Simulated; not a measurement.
# The substitutional impurity Ni_Al in Al2O3 (R-3c) at charge −2, part 2 of 2

One charge state (−2) of a substitutional impurity in Al2O3 (R-3c), run in a cell of 80 host atoms with 1 Al taken out and 1 Ni put in.

Plane-wave PAW DFT, PBEsol; relaxation and single points of a defect supercell at fixed charge in a uniform background.

So far: The starting structure; Geometry, PBEsol.

### Step 3. Single point

Level of this step: plane-wave PAW DFT, PBEsol; single point of a charged defect supercell on the structure relaxed with PBEsol; PAW set soft_1.

Defect states can disperse in a cell of this size, so the energy is taken again at a 2×2×2 shifted mesh, on the relaxed structure. This run also reports how far each state near the gap is spread, and the spin density at the nuclei.

The sampling is now a 2×2×2 shifted mesh.

Contents of qm2_M1.point/input.yaml:

```yaml
crystal:
  checkpoint: "../qm2_M1.relax.run"
  host: checkpoint
total_charge: -2
basis:
  ecutwfc: 420
  xc_grid: 2
hamiltonian:
  xc: pbesol
  pseudopotentials: { kind: paw, paw: { folder: soft_1 }, xc_functional: pbe }
kpoints:
  mp_grid: { grid: [2, 2, 2], shift: [0.5, 0.5, 0.5] }
magnetization:
  spin_polarized: true
  initial_magnetization: 1
  spin_locking: { lock_magnetization: hard }
scf:
  occupations: { method: fermi_dirac, width: 0.01 }
  max_iter: 80
output:
  forces: true
  eigenvalues: true
  charged_corrections:
    epsilon: [3.29, 3.29, 3.26]
    static_epsilon: [9.66, 9.66, 11.75]
    defect_position: [0.426023, 0.426023, 0.426023]
  eigenstates: { localisation: true }
  populations: true
  efg: {}
checkpoint:
  read: "../qm2_M1.relax.run"
  write: "../qm2_M1.point.run"
  compress: false
  write_wavefunctions: false
  write_every: 100000
```

Started as:

```
$ dft run input.yaml --threads 4 --pin off --max-ram 15073MiB --backend cpu --events-out ev --progress --plain --runs-dir out
```

Numbers of over 12 decimals in the logs are rounded to 6 here.

The program printed:

```text
[...]
crystal.checkpoint: the structure is that of <dir>, a `relax` run, at its step 11: its result, under pbesol at a charge of -2 e; 80 atoms read, 1 with a starting moment; crystal.structure_sha256 for this input is
[...]
Crystal: 80 atoms, lattice volume = 684.717 Å³
Basis set: ecut = 420 eV, 13355 PW (Γ), exchange–correlation on 144×144×144 points (8 copies of the dense FFT grid, shifted against one another)
Bands: 281, of which v1, the nominal top of the filled ones, is band 201 counted from 1 (200 counted from 0)
Symmetry: 1 space group operations
[...]
k-points: 4 of 8 (time reversal used)
[...]
Stability of the state it starts from, as read at its close in the collinear treatment: not read negative (Ritz values of 1 − χ₀K, real part plus size of imaginary part, from 1.1 to 1.4, by its mixing steps under no symmetry); [...]
Starting moments: Σ|m| = 1 μB on 1 of 80 sites; this step starts from the density that it was given
[...]
iter 1 solved again at ethr=4.49e-7 eV; its pass at ethr=3.10e-3 eV (dr2=1.80e-3 eV) is discarded
[...]
SCF iter   9: F=-49083.288854 eV  HF=-49083.288854 eV  |F-HF|=9.42e-9  |Δ(HF+E_count)|=   3.35e-9  Δρ=9.85e-7 (↑7.81e-7 ↓9.85e-7)  dr2=1.24e-8  dr2_m=3.65e-10  M=1.000 μB ∫|m|=1.094 μB  ethr=1.16e-11  ⟨swp⟩=3.0  Hψ=5488  notcnv=0
SCF 1 converged in 9 iterations: F = -49083.288854 eV  dr2 = 1.24e-8
[...]
SCF converged after 9 iterations
[...]
Magnetization: 1.0000 μB (201.0000 up, 200.0000 down)
Absolute magnetization: 1.0883 μB (∫|ρ↑−ρ↓|, with the PAW one-centre terms)
[...]
Per-site moments (μB) at R_I (Å): [(-0.000127379, 0.770335), (0.844931, 0.799809), (1.114113285871203e-6, 0.766284), [... 77 left out ...]
Free energy (F): -49083.288854 eV
[...]
Internal energy: -49083.286943 eV  (E = F + TS)
E sigma→0 (E₀):  -49083.287899 eV
Entropy (-TS):   -0.001910 eV (-0.024 meV/atom)
Fermi energy:    13.045529 (↑ 13.180792, ↓ 13.045529) eV
[...]
--- Forces (eV/Å), atoms counted from 1 ---
  atom   1  Al     0.00563519    -0.00603511     0.00535737
  atom   2  Ni    -0.00211020     0.01770279    -0.02826575
  [... 15 atoms left out ...]
  atom  18  O      0.00142100    -0.00744290    -0.03117349
  [... 1 atom left out ...]
  atom  20  O      0.00788707    -0.01164785     0.00855026
  [... 4 atoms left out ...]
  atom  25  O      0.00797397    -0.00081319     0.01459872
  atom  26  O     -0.01241125     0.03880565    -0.00080873
  [... 6 atoms left out ...]
  atom  33  Al     0.00623819    -0.00463120     0.00989156
  [... 13 atoms left out ...]
  atom  47  O     -0.00924877    -0.01172217     0.02261600
  [... 1 atom left out ...]
  atom  49  O      0.00314874    -0.02632899     0.00538993
  [... 13 atoms left out ...]
  atom  63  Al    -0.00395012    -0.00098326     0.00433412
  [... 17 atoms left out ...]
  max |Σ_I F_I| component: 7.99e-6 eV/Å
--- PAW observables at the nuclei: V_zz in 10²¹ V/m², potentials from the cell's mean, atoms counted from 1 ---
  atom   1  Al V_zz =    +0.490639   η = 0.8675   by run symmetry: allowed
            electrostatic potential = -1231.835276 V   contact ρ = 10081.542531 e/Å³   contact ρ_s (e/Å³): all electrons -0.004558, valence -0.004605
  atom   2  Ni V_zz =   +22.808537   η = 0.3479   by run symmetry: allowed
[...]
atom  18  O  V_zz =    -3.672078   η = 0.8000   by run symmetry: allowed
[...]
atom  20  O  V_zz =    -3.173170   η = 0.7958   by run symmetry: allowed
[...]
atom  25  O  V_zz =    -4.988906   η = 0.5513   by run symmetry: allowed
[...]
atom  26  O  V_zz =    -2.704044   η = 0.6683   by run symmetry: allowed
[...]
atom  33  Al V_zz =    -1.015350   η = 0.8613   by run symmetry: allowed
[...]
atom  47  O  V_zz =    -4.937652   η = 0.5275   by run symmetry: allowed
[...]
atom  49  O  V_zz =    -3.323850   η = 0.7323   by run symmetry: allowed
[...]
atom  63  Al V_zz =    -1.025408   η = 0.6180   by run symmetry: allowed
[...]
F Makov-Payne    = n/a  (the rows are of the electrons' constant alone; dft place-levels tells what screens the charge)
[...]
--- Band table (eV; the first three rows and the last of 8) ---
[...]
[... further k-points left out ...]
--- Löwdin populations: 80 sites ---
  site symbol       q [e]    m [muB]
     0     Al      1.7909    -0.0007
     1     Ni     17.2282     0.8742
  [... 15 atoms left out ...]
    17      O      6.8160     0.0329
  [... 1 atom left out ...]
    19      O      6.8241     0.0218
  [... 4 atoms left out ...]
    24      O      6.8275     0.0048
    25      O      6.8091     0.0491
  [... 6 atoms left out ...]
    32     Al      1.7785    -0.0019
  [... 13 atoms left out ...]
    46      O      6.8267     0.0073
  [... 1 atom left out ...]
    48      O      6.8287     0.0159
  [... 13 atoms left out ...]
    62     Al      1.7735    -0.0001
  [... 17 atoms left out ...]
  spilling = 0.008088 (of n_electrons = 401.000000)
```

Elapsed: 3.1 min, on 4 threads of Arm Neoverse V1, shared host; peak memory 4.1 GiB.

Under PBEsol at a 2×2×2 shifted mesh the largest force component on this structure is 0.04 eV/Å.

States next to the filling edge at the first k-point, on the run's own zero (eigenstates.tsv). The participation number counts the atoms that a state is spread over, of 80; bands count from 0.

```tsv
spin	band	energy (eV)	occupation	participation	largest share on	share
down	194	7.753	1.00	8.4	O47	0.31
down	195	7.807	1.00	7.8	O25	0.31
down	196	11.630	1.00	1.3	Ni2	0.89
down	197	11.899	1.00	1.3	Ni2	0.88
down	198	12.329	1.00	1.3	Ni2	0.88
down	199	13.008	0.98	1.4	Ni2	0.84
down	200	13.088	0.01	1.5	Ni2	0.83
down	201	13.946	0.00	78.9	Ni2	0.02
down	202	15.413	0.00	78.4	O57	0.02
down	203	16.423	0.00	66.1	Al42	0.02
down	204	16.581	0.00	63.3	Ni2	0.04
up	195	7.792	1.00	8.0	O25	0.30
up	196	11.160	1.00	1.3	Ni2	0.89
up	197	11.183	1.00	1.7	Ni2	0.77
up	198	11.382	1.00	1.3	Ni2	0.89
up	199	11.744	1.00	1.3	Ni2	0.89
up	200	12.410	1.00	1.4	Ni2	0.83
up	201	13.939	0.00	79.0	Ni2	0.02
up	202	15.409	0.00	78.4	O57	0.02
up	203	16.421	0.00	66.3	Al42	0.02
up	204	16.574	0.00	61.7	Ni2	0.05
up	205	16.664	0.00	69.6	Al31	0.03
```

Under PBEsol at the first k-point of a 2×2×2 shifted mesh, the highest filled state is spin down, spread over 1 of 80 atoms, and the lowest empty one, 0.08 eV above it, is spin down, spread over 1 of 80 atoms.

Valence electrons by atom (Löwdin), nearest atoms first, with the excess over far atoms of the same element, which can also hold differences between inequivalent host sites (the log counts sites from 0):

```tsv
atom	distance from the centre (Å)	electrons	excess
Ni2	0.32	17.228	-
O26	2.01	6.809	0.027
O18	2.06	6.816	0.034
O20	2.08	6.824	0.042
O49	2.10	6.829	0.046
O47	2.15	6.827	0.044
O25	2.16	6.828	0.045
Al1	2.49	1.791	0.029
```

The largest moments in the atoms' spheres: Ni2 0.84, O26 0.03, O18 0.03, O20 0.01, O49 0.01, O47 0.01 μB.

Isotropic hyperfine couplings from the contact spin densities (Fermi contact term with core polarisation, no dipolar part), the largest:

```tsv
atom	isotope	distance from the centre (Å)	contact spin density (e/Å³)	A (MHz)
Ni2	61Ni	0.32	-1.40	82.7
O18	17O	2.06	0.332	-29.8
O26	17O	2.01	0.256	-23.0
O20	17O	2.08	0.116	-10.4
O49	17O	2.10	0.0831	-7.5
O47	17O	2.15	0.0337	-3.0
O79	17O	4.20	0.0310	-2.8
Al53	27Al	2.74	-0.0138	-2.4
Al21	27Al	3.21	-0.0120	-2.1
Al14	27Al	3.50	0.0118	2.0
```

From the caveats of place-levels on the PBEsol run of this state at a 2×2×2 shifted mesh, each cut to its opening words:

- charge −2 (1 μB): it parts from the run that its charge is read beside by 2 carriers, of which the mean alone is read, by its potential at epsilon [3.29, 3.29, 3.26], taken for [...]
- charge −2 (1 μB): its displacements don't fall off away from the defect: farther atoms stand 0.014 Å off the host's places

### Step 4. Summary of results

| Item | Value |
| --- | --- |
| charge | −2 |
| total moment | 1.00 μB, locked in the input |
| energy gained in the first finished relaxation of this state as set up | 3.85 eV, from the randomly displaced start |
| largest displacement from the ideal sites | 0.32 Å |
| neighbours of Ni2 | O 1.94, O 1.95, O 1.96, O 2.24, O 2.40, O 2.40 Å |
| correction by place-levels, image charge and alignment (PBEsol) | 0.75 eV |
| move of Ni2 off its site | 0.32 Å |
| highest filled state at the first k-point | spin down, spread over 1 of 80 atoms |
| lowest empty state at the first k-point | 0.08 eV above it, spin down, spread over 1 of 80 atoms |
| largest moment in an atom's sphere | 0.84 μB on Ni2 |
| largest contact hyperfine coupling | 83 MHz (61Ni, Ni2) |

**Reading.** At charge −2 the cell relaxes by 3.85 eV from its start (a figure that depends in part on that start) in its first finished relaxation; after the last one (PBEsol) atoms stand up to 0.32 Å from the ideal sites; at the first k-point the highest filled state is spread over 1 of 80 atoms and the lowest empty one lies 0.08 eV above it. place-levels (PBEsol) holds charge −2 at 1 μB, and puts (−1/−2) at 5.57 eV above the valence top, with a gap of 6.04 eV. The energy fell by 3.848 eV from the randomly displaced start; against the sites as typed, Ni2 ends farthest off, by 0.32 Å, once the mean shift is taken out. Against a neutral run at the same places, place-levels reads the difference in charge as narrow (1.32 Å where it is widest against the cell, wide from 1.36 Å); the carrier so read can be that of either run. Keep in mind: PBEsol makes the gap too small and tends to spread out bound carriers.

[Logs are printed without paths, hosts, clocks, repeated set-up lines and the standing remarks that a program may print on its own settings, such as how far it seeks lower states.]

[Hosts, paths, dates, database ids (printed as entryN), source tags and the programs' standing remarks are cut or masked in the printed files.]

[A defect's name tells the site on which it was built; relaxed atoms can leave that site.]

[For some hosts the program warned that the k-mesh of the response run may be too coarse for force constants and the static dielectric constant; such warnings are not shown here.]
